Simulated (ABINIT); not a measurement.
# Ca3BiN (Pm-3m): a self-consistent loop beyond G0W0, cycle by cycle, part 2 of 3

Aim: iterate the self-energy on Ca3BiN (Pm-3m) and follow the gap from cycle to cycle.

ABINIT 10.8.3; LDA and many-body steps on it, plane waves. Known limits of the many-body steps: not at the basis limit; model gap, bands may invert with spin-orbit coupling; screening runs away on this mesh; no spin-orbit coupling; coarse k mesh.

So far. Step 5 (evGW0, cycle 1): Against G0W0 in ABINIT (2×2×2 mesh, 106 bands, screening to 106.1 eV, Godby-Needs plasmon pole), the gap moves by +0.104 eV. This first cycle still uses the starting levels; it takes the full correction, at all points of the mesh, and its linearised value is 0.827 eV. Step 6 (evGW0, cycle 2): Against the cycle before, the gap moves by −0.004 eV.

## 7. Screening, 2×2×2 mesh, 106 bands, screening to 106.1 eV

This step: RPA screening on LDA, plane waves, norm-conserving pseudopotentials.

run.abi reads:

```
acell 3*1.0 Angstrom
rprim 
  4.888400000000 0.000000000000 0.000000000000
  0.000000000000 4.888400000000 0.000000000000
  0.000000000000 0.000000000000 4.888400000000
ntypat 3
znucl 20 83 7
natom 5
typat 1 1 1 2 3
xred 
  0.000000000000 0.500000000000 0.500000000000
  0.500000000000 0.000000000000 0.500000000000
  0.500000000000 0.500000000000 0.000000000000
  0.000000000000 0.000000000000 0.000000000000
  0.500000000000 0.500000000000 0.500000000000
pp_dirpath "pseudos"
pseudos "Ca.upf, Bi.upf, N.upf"
ecut 36
ngkpt 2 2 2
nshiftk 1
shiftk 0 0 0
kptopt 1
chksymbreak 0
istwfk *1
occopt 1
irdwfk 1
optdriver 3
nband 106
ecuteps 3.9
inclvkb 2
awtr 1
symchi 1
gwcalctyp 10
mbpt_sciss 0.751 eV
nqptdm 1
qptdm 
  0 0 0
indata_prefix "in"
outdata_prefix "out"
tmpdata_prefix "tmp"
```

The run is started by

```console
$ OMP_NUM_THREADS=1 mpirun -n 4 abinit run.abi > log
```

The program printed:

```text
.Version 10.8.3 of ABINIT. v10.8.2 released Aug 2026.

 Symmetries : space group Pm -3 m (#221); Bravais cP (primitive cubic)
[... echo of the input left out ...]
== DATASET  1 ==================================================================
-   mpi_nproc: 4, omp_nthreads: 1 (-1 if OMP is not activated)

--- !DatasetInfo
iteration_state: {dtset: 1, }
dimensions: {natom: 5, nkpt: 4, mband: 106, nsppol: 1, nspinor: 1, nspden: 1, mpw: 8217, }
cutoff_energies: {ecut:  36.0, pawecutdg:  -1.0, }
electrons: {nelect:   5.80000000E+01, charge:   0.00000000E+00, occopt:   1.00000000E+00, tsmear:   1.00000000E-02, }

 SCREENING: Calculation of the susceptibility and dielectric matrices

 Based on a program developped by R.W. Godby, V. Olevano, G. Onida, and L. Reining.
 Incorporated in ABINIT by V. Olevano, G.-M. Rignanese, and M. Torrent.
.Using double precision arithmetic ; gwpc =  8

[... cell and pseudopotentials left out ...]
--------------------------------------------------------------------------------

 ==== K-mesh for the wavefunctions ====
 Number of points in the irreducible wedge :     4
[... list of points left out ...]
 Together with 48 symmetry operations and time-reversal symmetry
 yields     8 points in the full Brillouin Zone.

 ==== Q-mesh for the screening function ====
 Number of points in the irreducible wedge :     4
[... list of points left out ...]
 Together with 48 symmetry operations and time-reversal symmetry
 yields     8 points in the full Brillouin Zone.

 setmesh: FFT mesh size selected  =    36x   36x   36
          total number of points  =        46656

 vcoul_init : cutoff-mode = AUXILIARY_FUNCTION
 q-points for optical limit:   1
     1)      0.000010    0.000020    0.000030

 Dielectric matrix will be calculated only for some
 selected q points provided by the user through the input variables
 nqptdm and qptdm

- screening: taking advantage of time-reversal symmetry
- Maximum band index for partially occupied states nbvw = 29
- Remaining bands to be divided among processors   nbcw = 77
- Number of bands treated by each node ~19

 rdqps: reading QP wavefunctions of the previous step
        looking for file in_QPS
 file not found, 1st iteration initialized with KS eigenelements

 screening : performing a first self-consistency
 update of the energies in W by a scissor operator
 applying a scissor operator of [eV] :   0.751

 Number of electrons calculated from density =   58.0000; Expected =   58.0000
 average of density, n =  0.073575
 r_s =    1.4804
 omega_plasma =   26.1650 [eV]

 calculating chi0 at frequencies [eV] :
  1    0.000000E+00    0.000000E+00
  2    0.000000E+00    2.616503E+01

--------------------------------------------------------------------------------
  q-point number  1        q = ( 0.000000, 0.000000, 0.000000) [r.l.u.]
--------------------------------------------------------------------------------
[... chi0 elements left out ...]
 For q-point:  0.000010 0.000020 0.000030
  dielectric constant = 118.9669
  dielectric constant without local fields = 129.6581

  Average fulfillment of the sum rule on Im[epsilon] for q-point    1 :     51.36  [%]
[... wings left out ...]
== END DATASET(S) ==============================================================
================================================================================

 -outvars: echo values of variables after computation  --------
           etotal      0.0000000000E+00
            nband         106
             nkpt           4
          spgroup         221
 [... the other variables as echoed above ...]

 Calculation completed.
```

Wall time 16 s (4 MPI ranks of Arm Neoverse V2, shared host); peak memory 1.2 GiB; 65 s of CPU time.

This step gave:

```yaml
eps_infinity_with_local_fields_on_this_mesh_along_the_program_s_q_direction: 119.0
the_same_without_local_fields: 129.7
plasma_frequency: 26.16 eV
plane_waves_in_the_screening_matrix: 257
```

This screening uses the functional's bands under a rigid shift, the mean opening of the cycle before.

## 8. Screening, 2×2×2 mesh, 106 bands, screening to 106.1 eV

This step: RPA screening on LDA from quasiparticle energies, plane waves, norm-conserving pseudopotentials.

run.abi: that of step 7 with these lines changed.

```diff
@@ -32,7 +32,9 @@
 symchi 1
+irdqps 1
 gwcalctyp 10
-mbpt_sciss 0.751 eV
-nqptdm 1
+nqptdm 3
 qptdm 
-  0 0 0
+  0.5000000000 0.0000000000 0.0000000000
+  0.5000000000 0.5000000000 0.0000000000
+  0.5000000000 0.5000000000 0.5000000000
 indata_prefix "in"
```

mrgscr.stdin reads:

```
2
merged
q0_SCR
out_SCR
1
```

The run is started by

```console
$ OMP_NUM_THREADS=1 mpirun -n 4 abinit run.abi > log; mrgscr < mrgscr.stdin
```

The program printed:

```text
.Version 10.8.3 of ABINIT. v10.8.2 released Aug 2026.

 Symmetries : space group Pm -3 m (#221); Bravais cP (primitive cubic)
[... echo of the input left out ...]
== DATASET  1 ==================================================================
-   mpi_nproc: 4, omp_nthreads: 1 (-1 if OMP is not activated)

--- !DatasetInfo
iteration_state: {dtset: 1, }
dimensions: {natom: 5, nkpt: 4, mband: 106, nsppol: 1, nspinor: 1, nspden: 1, mpw: 8217, }
cutoff_energies: {ecut:  36.0, pawecutdg:  -1.0, }
[...]
q-point number  1        q = ( 0.500000, 0.000000, 0.000000) [r.l.u.]
--------------------------------------------------------------------------------
[... chi0 elements left out ...]
  Average fulfillment of the sum rule on Im[epsilon] for q-point    2 :     59.41  [%]

--------------------------------------------------------------------------------
  q-point number  2        q = ( 0.500000, 0.500000, 0.000000) [r.l.u.]
--------------------------------------------------------------------------------
[... chi0 elements left out ...]
  Average fulfillment of the sum rule on Im[epsilon] for q-point    3 :     56.58  [%]

 [... 1 further q-points ...]
```

Elapsed: 9.9 s, on 4 MPI ranks; peak memory 1 GiB.

Numbers from this step:

- plasma frequency: 26.16 eV
- plane waves in the screening matrix: 257

This screening reads the quasiparticle levels of the cycle before.

## 9. evGW, cycle 1

This step: evGW on LDA, plane waves, norm-conserving pseudopotentials.

run.abi: that of step 8 with these lines changed.

```diff
@@ -26,12 +26,10 @@
 irdwfk 1
-optdriver 3
+optdriver 4
 nband 106
-ecuteps 3.9
-inclvkb 2
-awtr 1
-symchi 1
-irdqps 1
 gwcalctyp 10
-nqptdm 3
-qptdm 
+ecutsigx 36
+symsigma 1
+nkptgw 4
+kptgw 
+  0.0000000000 0.0000000000 0.0000000000
   0.5000000000 0.0000000000 0.0000000000
@@ -39,2 +37,11 @@
   0.5000000000 0.5000000000 0.5000000000
+bdgw 
+  24 42
+  24 42
+  24 42
+  24 42
+ecuteps 3.9
+irdscr 1
+ppmodel 1
+irdqps 1
 indata_prefix "in"
```

The run is started by

```console
$ OMP_NUM_THREADS=1 mpirun -n 4 abinit run.abi > log
```

The program printed:

```text
.Version 10.8.3 of ABINIT. v10.8.2 released Aug 2026.

 Symmetries : space group Pm -3 m (#221); Bravais cP (primitive cubic)
[... echo of the input left out ...]
== DATASET  1 ==================================================================
-   mpi_nproc: 4, omp_nthreads: 1 (-1 if OMP is not activated)

--- !DatasetInfo
iteration_state: {dtset: 1, }
dimensions: {natom: 5, nkpt: 4, mband: 106, nsppol: 1, nspinor: 1, nspden: 1, mpw: 8217, }
cutoff_energies: {ecut:  36.0, pawecutdg:  -1.0, }
[...]
.  kptgw no:  2; Maximum DeltaE = (   0.123   0.000) for band index: 19
.  kptgw no:  3; Maximum DeltaE = (   0.130  -0.000) for band index: 18
.  kptgw no:  4; Maximum DeltaE = (   0.112  -0.001) for band index: 16

== END DATASET(S) ==============================================================
================================================================================

 -outvars: echo values of variables after computation  --------
           etotal      0.0000000000E+00
            nband         106
             nkpt           4
          spgroup         221
 [... the other variables as echoed above ...]

 Calculation completed.
```

Run time: 41 s. Hardware: 4 MPI ranks; peak memory 1.6 GiB.

This step gave:

- quasiparticle gap on the mesh: 1.045 eV
- gap of the density functional on the mesh: 0.3380 eV
- k of the valence top: 0, 0, 0
- k of the conduction bottom: 0, 0, 0
- least direct quasiparticle gap on the computed points: 1.045 eV

Against G0W0 in ABINIT (2×2×2 mesh, 106 bands, screening to 106.1 eV, Godby-Needs plasmon pole), the gap moves by +0.218 eV.

## 10. Screening, 2×2×2 mesh, 106 bands, screening to 106.1 eV

This step: RPA screening on LDA, plane waves, norm-conserving pseudopotentials.

run.abi: that of step 9 with these lines changed.

```diff
@@ -26,22 +26,13 @@
 irdwfk 1
-optdriver 4
+optdriver 3
 nband 106
+ecuteps 3.9
+inclvkb 2
+awtr 1
+symchi 1
 gwcalctyp 10
-ecutsigx 36
-symsigma 1
-nkptgw 4
-kptgw 
-  0.0000000000 0.0000000000 0.0000000000
-  0.5000000000 0.0000000000 0.0000000000
-  0.5000000000 0.5000000000 0.0000000000
-  0.5000000000 0.5000000000 0.5000000000
-bdgw 
-  24 42
-  24 42
-  24 42
-  24 42
-ecuteps 3.9
-irdscr 1
-ppmodel 1
-irdqps 1
+mbpt_sciss 0.894 eV
+nqptdm 1
+qptdm 
+  0 0 0
 indata_prefix "in"
```

The program printed:

```text
.Version 10.8.3 of ABINIT. v10.8.2 released Aug 2026.

 Symmetries : space group Pm -3 m (#221); Bravais cP (primitive cubic)
[... echo of the input left out ...]
== DATASET  1 ==================================================================
-   mpi_nproc: 4, omp_nthreads: 1 (-1 if OMP is not activated)

--- !DatasetInfo
iteration_state: {dtset: 1, }
dimensions: {natom: 5, nkpt: 4, mband: 106, nsppol: 1, nspinor: 1, nspden: 1, mpw: 8217, }
cutoff_energies: {ecut:  36.0, pawecutdg:  -1.0, }
[...]
[... chi0 elements left out ...]
 For q-point:  0.000010 0.000020 0.000030
  dielectric constant = 107.5280
  dielectric constant without local fields = 116.6143

  Average fulfillment of the sum rule on Im[epsilon] for q-point    1 :     51.65  [%]
[... wings left out ...]
== END DATASET(S) ==============================================================
================================================================================

 -outvars: echo values of variables after computation  --------
           etotal      0.0000000000E+00
            nband         106
             nkpt           4
          spgroup         221
 [... the other variables as echoed above ...]

 Calculation completed.
```

The job ended after 16 s (4 MPI ranks; peak memory 1.1 GiB; 62 s of CPU time).

This step gave:

| Item | Value |
| --- | --- |
| ε∞ with local fields, on this mesh, along the program's q direction | 107.5 |
| the same without local fields | 116.6 |
| plasma frequency | 26.16 eV |
| plane waves in the screening matrix | 257 |

This screening uses the functional's bands under a rigid shift, the mean opening of the cycle before.

## 11. Screening, 2×2×2 mesh, 106 bands, screening to 106.1 eV

This step: RPA screening on LDA from quasiparticle energies, plane waves, norm-conserving pseudopotentials.

run.abi: that of step 10 with these lines changed.

```diff
@@ -32,7 +32,9 @@
 symchi 1
+irdqps 1
 gwcalctyp 10
-mbpt_sciss 0.894 eV
-nqptdm 1
+nqptdm 3
 qptdm 
-  0 0 0
+  0.5000000000 0.0000000000 0.0000000000
+  0.5000000000 0.5000000000 0.0000000000
+  0.5000000000 0.5000000000 0.5000000000
 indata_prefix "in"
```

mrgscr.stdin is that of step 8.

The run is started by

```console
$ OMP_NUM_THREADS=1 mpirun -n 4 abinit run.abi > log; mrgscr < mrgscr.stdin
```

The program printed:

```text
.Version 10.8.3 of ABINIT. v10.8.2 released Aug 2026.

 Symmetries : space group Pm -3 m (#221); Bravais cP (primitive cubic)
[... echo of the input left out ...]
== DATASET  1 ==================================================================
-   mpi_nproc: 4, omp_nthreads: 1 (-1 if OMP is not activated)

--- !DatasetInfo
iteration_state: {dtset: 1, }
dimensions: {natom: 5, nkpt: 4, mband: 106, nsppol: 1, nspinor: 1, nspden: 1, mpw: 8217, }
cutoff_energies: {ecut:  36.0, pawecutdg:  -1.0, }
[...]
q-point number  1        q = ( 0.500000, 0.000000, 0.000000) [r.l.u.]
--------------------------------------------------------------------------------
[... chi0 elements left out ...]
  Average fulfillment of the sum rule on Im[epsilon] for q-point    2 :     59.71  [%]

--------------------------------------------------------------------------------
  q-point number  2        q = ( 0.500000, 0.500000, 0.000000) [r.l.u.]
--------------------------------------------------------------------------------
[... chi0 elements left out ...]
  Average fulfillment of the sum rule on Im[epsilon] for q-point    3 :     56.81  [%]

 [... 1 further q-points ...]
```

The job ended after 8.5 s (4 MPI ranks; peak memory 1 GiB; 34 s of CPU time).

This step gave:

| Property | Result |
| --- | --- |
| plasma frequency | 26.16 eV |
| plane waves in the screening matrix | 257 |

This screening reads the quasiparticle levels of the cycle before.

## 12. evGW, cycle 2

This step: evGW on LDA, plane waves, norm-conserving pseudopotentials.

run.abi: that of step 11 with these lines changed.

```diff
@@ -26,12 +26,10 @@
 irdwfk 1
-optdriver 3
+optdriver 4
 nband 106
-ecuteps 3.9
-inclvkb 2
-awtr 1
-symchi 1
-irdqps 1
 gwcalctyp 10
-nqptdm 3
-qptdm 
+ecutsigx 36
+symsigma 1
+nkptgw 4
+kptgw 
+  0.0000000000 0.0000000000 0.0000000000
   0.5000000000 0.0000000000 0.0000000000
@@ -39,2 +37,11 @@
   0.5000000000 0.5000000000 0.5000000000
+bdgw 
+  24 42
+  24 42
+  24 42
+  24 42
+ecuteps 3.9
+irdscr 1
+ppmodel 1
+irdqps 1
 indata_prefix "in"
```

The run is started by

```console
$ OMP_NUM_THREADS=1 mpirun -n 4 abinit run.abi > log
```

The program printed:

```text
.Version 10.8.3 of ABINIT. v10.8.2 released Aug 2026.

 Symmetries : space group Pm -3 m (#221); Bravais cP (primitive cubic)
[... echo of the input left out ...]
== DATASET  1 ==================================================================
-   mpi_nproc: 4, omp_nthreads: 1 (-1 if OMP is not activated)

--- !DatasetInfo
iteration_state: {dtset: 1, }
dimensions: {natom: 5, nkpt: 4, mband: 106, nsppol: 1, nspinor: 1, nspden: 1, mpw: 8217, }
cutoff_energies: {ecut:  36.0, pawecutdg:  -1.0, }
[...]
.  kptgw no:  2; Maximum DeltaE = (   0.009   0.001) for band index: 18
.  kptgw no:  3; Maximum DeltaE = (   0.003   0.002) for band index: 16
.  kptgw no:  4; Maximum DeltaE = (  -0.001   0.003) for band index: 10

== END DATASET(S) ==============================================================
================================================================================

 -outvars: echo values of variables after computation  --------
           etotal      0.0000000000E+00
            nband         106
             nkpt           4
          spgroup         221
 [... the other variables as echoed above ...]

 Calculation completed.
```

Elapsed: 38 s, on 4 MPI ranks; peak memory 1.5 GiB; 2.6 min of CPU time.

This step gave:

* quasiparticle gap on the mesh: 1.058 eV
* gap of the density functional on the mesh: 0.3380 eV
* k of the valence top: 0, 0, 0
* k of the conduction bottom: 0, 0, 0
* least direct quasiparticle gap on the computed points: 1.058 eV

Against the cycle before, the gap moves by +0.013 eV.

## 13. Screening, 2×2×2 mesh, 106 bands, screening to 106.1 eV

This step: RPA screening on LDA, plane waves, norm-conserving pseudopotentials.

run.abi: that of step 12 with these lines changed.

```diff
@@ -26,22 +26,13 @@
 irdwfk 1
-optdriver 4
+optdriver 3
 nband 106
+ecuteps 3.9
+inclvkb 2
+awtr 1
+symchi 1
 gwcalctyp 10
-ecutsigx 36
-symsigma 1
-nkptgw 4
-kptgw 
-  0.0000000000 0.0000000000 0.0000000000
-  0.5000000000 0.0000000000 0.0000000000
-  0.5000000000 0.5000000000 0.0000000000
-  0.5000000000 0.5000000000 0.5000000000
-bdgw 
-  24 42
-  24 42
-  24 42
-  24 42
-ecuteps 3.9
-irdscr 1
-ppmodel 1
-irdqps 1
+mbpt_sciss 0.900 eV
+nqptdm 1
+qptdm 
+  0 0 0
 indata_prefix "in"
```

The program printed:

```text
.Version 10.8.3 of ABINIT. v10.8.2 released Aug 2026.

 Symmetries : space group Pm -3 m (#221); Bravais cP (primitive cubic)
[... echo of the input left out ...]
== DATASET  1 ==================================================================
-   mpi_nproc: 4, omp_nthreads: 1 (-1 if OMP is not activated)

--- !DatasetInfo
iteration_state: {dtset: 1, }
dimensions: {natom: 5, nkpt: 4, mband: 106, nsppol: 1, nspinor: 1, nspden: 1, mpw: 8217, }
cutoff_energies: {ecut:  36.0, pawecutdg:  -1.0, }
[...]
[... chi0 elements left out ...]
 For q-point:  0.000010 0.000020 0.000030
  dielectric constant = 107.0996
  dielectric constant without local fields = 116.1282

  Average fulfillment of the sum rule on Im[epsilon] for q-point    1 :     51.66  [%]
[... wings left out ...]
== END DATASET(S) ==============================================================
================================================================================

 -outvars: echo values of variables after computation  --------
           etotal      0.0000000000E+00
            nband         106
             nkpt           4
          spgroup         221
 [... the other variables as echoed above ...]

 Calculation completed.
```

It took 15 s on 4 MPI ranks; peak memory 1.1 GiB.

Numbers from this step:

```
ε∞ with local fields, on this mesh, along the program's q direction : 107.1
the same without local fields                                       : 116.1
plasma frequency                                                    : 26.16 eV
plane waves in the screening matrix                                 : 257
```

This screening uses the functional's bands under a rigid shift, the mean opening of the cycle before.

(Part 2 of 3 ends here.)

[Paths, hosts, dates, memory and timing lines, banners, echoed tables and standing remarks are left out of the program output.]

[Logs are printed without paths, hosts, clocks, repeated set-up lines and the standing remarks that a program may print on its own settings, such as how far it seeks lower states.]

[Runs of the session that timed out or met a known fault of the program may be left out.]

[Hosts, paths, dates, database ids (printed as entryN), source tags and the programs' standing remarks are cut or masked in the printed files.]

[G0W0 gaps are taken among the corrected bands and points alone; a level outside them can change the order at an edge.]

[Where the unnamed code stands beside ABINIT at settings called matched, ABINIT's density can come from a denser mesh and the files from another edition; pairs whose starting gaps differed by over 0.03 eV were left out, so agreement reads better than it is.]
